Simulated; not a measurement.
# K_Ca in CaO (Fm-3m), charge −1, part 2 of 2

Wanted: the geometry of K_Ca at charge −1 in CaO (Fm-3m), and the states that it brings. We take a cell of 54 host atoms with 1 Ca taken out and 1 K put in.

Plane-wave PAW DFT, r2SCAN; relaxation and single points of a defect supercell at fixed charge in a uniform background.

So far: Set-up; Geometry, r2SCAN.

### Step 3. Levels and charges at this geometry

Level of this step: plane-wave PAW DFT, r2SCAN; single point of a charged defect supercell on the structure relaxed with r2SCAN; PAW set soft_1.

The relaxed structure is kept and the sampling changed to a 2×2×2 shifted mesh. This run also reports how far each state near the gap is spread.

The sampling is now a 2×2×2 shifted mesh.

qm1.point/input.yaml

```yaml
crystal:
  checkpoint: "../qm1.relax.run"
  host: checkpoint
total_charge: -1
basis:
  ecutwfc: 500
  xc_grid: 2
hamiltonian:
  xc: r2scan
  pseudopotentials: { kind: paw, paw: { folder: soft_1 } }
kpoints:
  mp_grid: { grid: [2, 2, 2], shift: [0.5, 0.5, 0.5] }
scf:
  occupations: { method: fermi_dirac, width: 0.01 }
  max_iter: 60
output:
  forces: true
  eigenvalues: true
  charged_corrections:
    epsilon: 3.85
    static_epsilon: 16.67
    defect_position: [0.666667, 0.666667, 0.333333]
  eigenstates: { localisation: true }
  populations: true
  band_densities: [{ bands: [v1, v1] }, { bands: [c1, c1] }]
  write_density: true
  write_potential: true
  volumetric_format: npy
checkpoint:
  read: "../qm1.relax.run"
  write: "../qm1.point.run"
  compress: false
  write_wavefunctions: false
  write_every: 100000
```

The run is started by

```sh
> dft run input.yaml --threads 4 --pin off --max-ram 15073MiB --backend cpu --events-out ev --progress --plain --runs-dir out
```

Numbers of over 12 decimals in the logs are rounded to 6 here.

Log:

```text
[...]
crystal.checkpoint: the structure is that of <dir>, a `relax` run, at its step 4: its result, under r2scan at a charge of -1 e; 54 atoms read, 0 with a starting moment; crystal.structure_sha256 for this input is
[...]
Crystal: 54 atoms, lattice volume = 744.345 Å³
Basis set: ecut = 500 eV, 18883 PW (Γ), exchange–correlation on 150×150×150 points (8 copies of the dense FFT grid, shifted against one another)
Bands: 270, of which v1, the nominal top of the filled ones, is band 216 counted from 1 (215 counted from 0)
Symmetry: 1 space group operations
[...]
k-points: 4 of 8 (time reversal used)
[...]
Stability of the state it starts from, as read at its close in the unpolarized treatment: not read negative (Ritz values of 1 − χ₀K, real part plus size of imaginary part, from 1.1 to 1.7, by its mixing steps under no symmetry)
[...]
SCF iter   6: F=-64348.286082 eV  HF=-64348.286082 eV  |F-HF|=2.38e-8  |Δ(HF+E_count)|=   9.55e-9  Δρ=2.38e-6  dr2=3.22e-8  dr2_τ=4.34e-9  ethr=2.31e-11  ⟨swp⟩=22.2  Hψ=8437  notcnv=0
SCF 1 converged in 6 iterations: F = -64348.286082 eV  dr2 = 3.22e-8
[...]
SCF converged after 6 iterations
Free energy (F): -64348.286082 eV
[...]
Internal energy: -64348.286082 eV  (E = F + TS)
E sigma→0 (E₀):  -64348.286082 eV
Fermi energy:    9.616726 eV
[...]
--- Forces (eV/Å), atoms counted from 1 ---
  atom   1  Ca     0.00081514    -0.00252397    -0.00124862
  atom   2  O     -0.00107850    -0.00395885    -0.00086520
  [... 6 atoms left out ...]
  atom   9  Ca     0.00084450    -0.00022489     0.00014815
  [... 3 atoms left out ...]
  atom  13  Ca     0.00033012    -0.00228340     0.00110768
  [... 1 atom left out ...]
  atom  15  Ca     0.00145502     0.00179724     0.00294231
  [... 12 atoms left out ...]
  atom  28  O      0.00187793    -0.00021780     0.00976290
  [... 3 atoms left out ...]
  atom  32  O      0.00298439     0.00950663    -0.00071374
  [... 1 atom left out ...]
  atom  34  O     -0.00877948    -0.00246428    -0.00160554
  [... 9 atoms left out ...]
  atom  44  O      0.01083464    -0.00044732    -0.00058920
  [... 1 atom left out ...]
  atom  46  O     -0.00049750    -0.01096623    -0.00114892
  [... 3 atoms left out ...]
  atom  50  O      0.00103984    -0.00214740    -0.01154019
  atom  51  K      0.00159323    -0.00142467    -0.00099828
  [... 3 atoms left out ...]
  max |Σ_I F_I| component: 7.65e-2 eV/Å
--- Charged-cell corrections in eV (Makov–Payne, q = -1.000 e, ε = 3.850 of the electrons, 16.670 with the ions) ---
[...]
E_corr1          = +0.595995  (monopole, q²α_M/2εL)
  F Makov-Payne    = n/a  (the rows are of the electrons' constant alone; dft place-levels tells what screens the charge)
[...]
--- Band table (eV) ---
[...]
[... further k-points left out ...]
--- Löwdin populations: 54 sites ---
  site symbol       q [e]
     0     Ca      8.3372
     1      O      7.3712
  [... 6 atoms left out ...]
     8     Ca      8.3330
  [... 3 atoms left out ...]
    12     Ca      8.3331
  [... 1 atom left out ...]
    14     Ca      8.3330
  [... 12 atoms left out ...]
    27      O      7.3771
  [... 3 atoms left out ...]
    31      O      7.3771
  [... 1 atom left out ...]
    33      O      7.3771
  [... 9 atoms left out ...]
    43      O      7.3771
  [... 1 atom left out ...]
    45      O      7.3771
  [... 3 atoms left out ...]
    49      O      7.3771
    50      K      8.2468
  [... 3 atoms left out ...]
  spilling = 0.018400 (of n_electrons = 432.000000)
--- Band densities, each state counted as filled ---
  window                                       electrons  max residual (eV)  cut levels
  bands: [v1, v1]                               2.000000            9.6e-10           1
  bands: [c1, c1]                               2.000000             7.4e-5           0
```

The job ended after 89 s (4 threads of Arm Neoverse V2, shared host; peak memory 4.7 GiB; 5.6 min of CPU time).

Under r2SCAN at a 2×2×2 shifted mesh the largest force component on this structure is 0.01 eV/Å.

From eigenstates.tsv, first k-point; energies on the run's zero. The participation number counts the atoms that a state is spread over, of 54; bands count from 0.

| spin | band | energy (eV) | occupation | participation | largest share on | share |
| --- | --- | --- | --- | --- | --- | --- |
| both | 210 | 7.083 | 2.00 | 19.6 | O44 | 0.07 |
| both | 211 | 7.117 | 2.00 | 22.5 | O50 | 0.09 |
| both | 212 | 7.117 | 2.00 | 22.5 | O46 | 0.09 |
| both | 213 | 7.253 | 2.00 | 16.2 | O6 | 0.09 |
| both | 214 | 7.375 | 2.00 | 17.9 | O44 | 0.11 |
| both | 215 | 7.375 | 2.00 | 17.9 | O28 | 0.10 |
| both | 216 | 12.061 | 0.00 | 44.2 | Ca5 | 0.03 |
| both | 217 | 12.122 | 0.00 | 44.2 | Ca3 | 0.03 |
| both | 218 | 12.122 | 0.00 | 44.2 | Ca17 | 0.03 |
| both | 219 | 12.600 | 0.00 | 44.8 | Ca7 | 0.03 |
| both | 220 | 12.600 | 0.00 | 44.8 | Ca1 | 0.03 |

Under r2SCAN at the first k-point of a 2×2×2 shifted mesh, the highest filled state is spread over 18 of 54 atoms, and the lowest empty one, 4.69 eV above it, is spread over 44 of 54 atoms.

Valence electrons by atom (Löwdin), nearest atoms first, with the excess over far atoms of the same element, which can also hold differences between inequivalent host sites (the log counts sites from 0):

| atom | distance from the centre (Å) | electrons | excess |
| --- | --- | --- | --- |
| K51 | 0.01 | 8.247 | - |
| O44 | 2.55 | 7.377 | 0.005 |
| O46 | 2.55 | 7.377 | 0.005 |
| O50 | 2.55 | 7.377 | 0.005 |
| O28 | 2.56 | 7.377 | 0.005 |
| O32 | 2.56 | 7.377 | 0.005 |
| O34 | 2.56 | 7.377 | 0.005 |
| Ca9 | 3.37 | 8.333 | -0.005 |

Smooth density of the highest filled band in the ac plane at fractional y = 0.667, through the centre, with atoms of Ca and K within 0.45 Å of it.

Ten steps, logarithmic in the rise over the least value, from '0' (0.00 × 1e-2 Å⁻³) to '9' (1.19 × 1e-2 Å⁻³), each cell a mean:
```
33211111011111221134432111002
22222221111101233223321011101
11211222110000133321220001100
12211112210000013321232100000
12221112210011001221233310000
11222222210011100122233321001
10112222332001111344322321111
11111111333101111244421111111
11100000124432332123331000000
11000010013543444433321011000
11100011012343455543332001100
12220001112344344443454310100
12332100112455422333456531010
12343211222355434664345653112
32233222332244435898434554223
44321123443233333798763333333
44322222334333443358995334322
23212333123213555436885345431
11001333211102456532443245542
11000123210100245543343334443
11110001110011013443455443432
00111000110011100233345544442
11000000110000011233223433454
32100001111100001343321222134
```
Columns run along a (10.2 Å), rows up along c (10.2 Å). Atoms in or near the plane, at fractional coordinates: Ca at (0.00, 0.00), Ca at (0.00, 0.33), Ca at (0.00, 0.67), Ca at (0.33, 0.00), Ca at (0.33, 0.33), Ca at (0.33, 0.67), Ca at (0.67, 0.00), K at (0.67, 0.33), Ca at (0.67, 0.67).

Smooth density of the lowest empty band in the ac plane at fractional y = 0.667, through the centre, with atoms of Ca and K within 0.45 Å of it.

Values in units of 1e-2 Å⁻³, 13 rows by 16 columns, each cell a mean:
```
1.0 0.7 0.4 0.3 0.7 1.0 0.9 0.4 0.3 0.5 0.8 1.0 0.4 0.2 0.3 0.6
0.4 0.4 0.2 0.3 0.3 0.4 0.4 0.3 0.3 0.3 0.3 0.4 0.4 0.2 0.2 0.2
0.3 0.3 0.3 0.3 0.4 0.3 0.2 0.2 0.3 0.4 0.3 0.3 0.3 0.3 0.3 0.4
0.9 0.5 0.3 0.4 0.8 0.8 0.4 0.2 0.2 0.7 0.9 0.6 0.3 0.3 0.6 1.0
1.1 0.7 0.3 0.3 0.6 0.9 0.8 0.4 0.3 0.6 0.9 0.9 0.5 0.3 0.4 0.9
0.6 0.5 0.3 0.2 0.2 0.5 0.5 0.3 0.3 0.3 0.4 0.7 0.4 0.2 0.2 0.4
0.3 0.3 0.3 0.2 0.2 0.3 0.3 0.2 0.2 0.2 0.2 0.3 0.4 0.3 0.2 0.3
0.6 0.3 0.3 0.4 0.7 0.7 0.4 0.2 0.2 0.2 0.2 0.2 0.3 0.4 0.6 0.7
1.0 0.6 0.2 0.3 0.8 1.0 0.7 0.3 0.2 0.2 0.2 0.2 0.2 0.2 0.4 0.8
0.7 0.7 0.4 0.3 0.4 0.7 0.7 0.5 0.3 0.2 0.2 0.2 0.2 0.2 0.3 0.6
0.3 0.2 0.3 0.3 0.3 0.3 0.2 0.3 0.4 0.4 0.2 0.2 0.2 0.2 0.3 0.3
0.4 0.2 0.2 0.3 0.6 0.5 0.3 0.2 0.3 0.6 0.5 0.3 0.3 0.3 0.4 0.6
0.8 0.4 0.3 0.4 0.9 1.1 0.7 0.3 0.3 0.7 0.9 0.8 0.4 0.3 0.6 0.9
```
Columns run along a (10.2 Å), rows up along c (10.2 Å). Atoms in or near the plane, at fractional coordinates: Ca at (0.00, 0.00), Ca at (0.00, 0.33), Ca at (0.00, 0.67), Ca at (0.33, 0.00), Ca at (0.33, 0.33), Ca at (0.33, 0.67), Ca at (0.67, 0.00), K at (0.67, 0.33), Ca at (0.67, 0.67).

Electrostatic potential energy in the ac plane at fractional y = 0.667, through the centre, with atoms of Ca and K within 0.45 Å of it. With pseudopotentials it is smooth inside the atoms' cores, unlike the true potential.

Ten even steps from '0' (-58 eV) to '9' (11 eV), each cell a mean:
```
01589998510268999740037999962
54689999864478999986457999997
88899999998889999999888999999
99999999999999999999999999999
99999999999999999999999999999
89999987778999998777999999877
36899986224799998422589999731
02699996100389998400158999730
01589998510168999730037999962
54689999864468999985457999997
88899999998889999999888999999
99999999999999999999999999999
99999999999999999999999999999
89999987678999998778999999877
37999986224799998544689998631
02799996100379998532368999730
01589998510168999853347999862
54689999864478999986568999997
88899999998889999999889999999
99999999999999999999999999999
99999999999999999999999999999
89999987678999998767899999866
36899986224799998422589999631
02799996100389998500058999730
```
Columns run along a (10.2 Å; values clipped at the 3rd and 97th percentile), rows up along c (10.2 Å). Atoms in or near the plane, at fractional coordinates: Ca at (0.00, 0.00), Ca at (0.00, 0.33), Ca at (0.00, 0.67), Ca at (0.33, 0.00), Ca at (0.33, 0.33), Ca at (0.33, 0.67), Ca at (0.67, 0.00), K at (0.67, 0.33), Ca at (0.67, 0.67).

From the caveats of place-levels on the r2SCAN run of this state at a 2×2×2 shifted mesh, each cut to its opening words:

- charge −1: it parts from the run at its places by a charge that spreads by about 3.5 Å along one vector (1.4 Å or more is wide), by its potential at epsilon 3.85, taken [...]
- charge −1: its alignment with the host at atomic sites is doubtful: the cell is too small to show whether the defect's potential has decayed: take a larger one

### Step 4. Outcome

* charge: −1
* total moment: none, the run has no spin polarisation
* energy gained in the first finished relaxation of this state as set up: 1.80 eV, from the randomly displaced start
* largest displacement from the ideal sites: 0.16 Å
* neighbours of K51: O 2.56, O 2.56, O 2.56, O 2.56, O 2.56, O 2.56 Å
* move of K51 off its site: 0.00 Å
* highest filled state at the first k-point: spread over 18 of 54 atoms
* lowest empty state at the first k-point: 4.69 eV above it, spread over 44 of 54 atoms

At charge −1 the cell relaxes by 1.80 eV from its start (a figure that depends in part on that start) in its first finished relaxation; after the last one (r2SCAN) atoms stand up to 0.16 Å from the ideal sites; at the first k-point the highest filled state is spread over 18 of 54 atoms and the lowest empty one lies 4.69 eV above it. place-levels (r2SCAN) holds charge −1 at 0 μB, and puts (0/−1) at 0.08 eV above the valence top, with a gap of 4.20 eV. The energy fell by 1.799 eV from the randomly displaced start; against the sites as typed, O44 ends farthest off, by 0.16 Å, once the mean shift is taken out. Against a neutral run at the same places, place-levels reads the difference in charge as wide (3.45 Å where it is widest against the cell, wide from 1.44 Å); the carrier so read can be that of either run. Limits: r2SCAN makes the gap too small and tends to spread out bound carriers.

[Logs are printed without paths, hosts, clocks, repeated set-up lines and the standing remarks that a program may print on its own settings, such as how far it seeks lower states.]

[Hosts, paths, dates, database ids (printed as entryN), source tags and the programs' standing remarks are cut or masked in the printed files.]

[A defect's name tells the site on which it was built; relaxed atoms can leave that site.]

[For some hosts the program warned that the k-mesh of the response run may be too coarse for force constants and the static dielectric constant; such warnings are not shown here.]
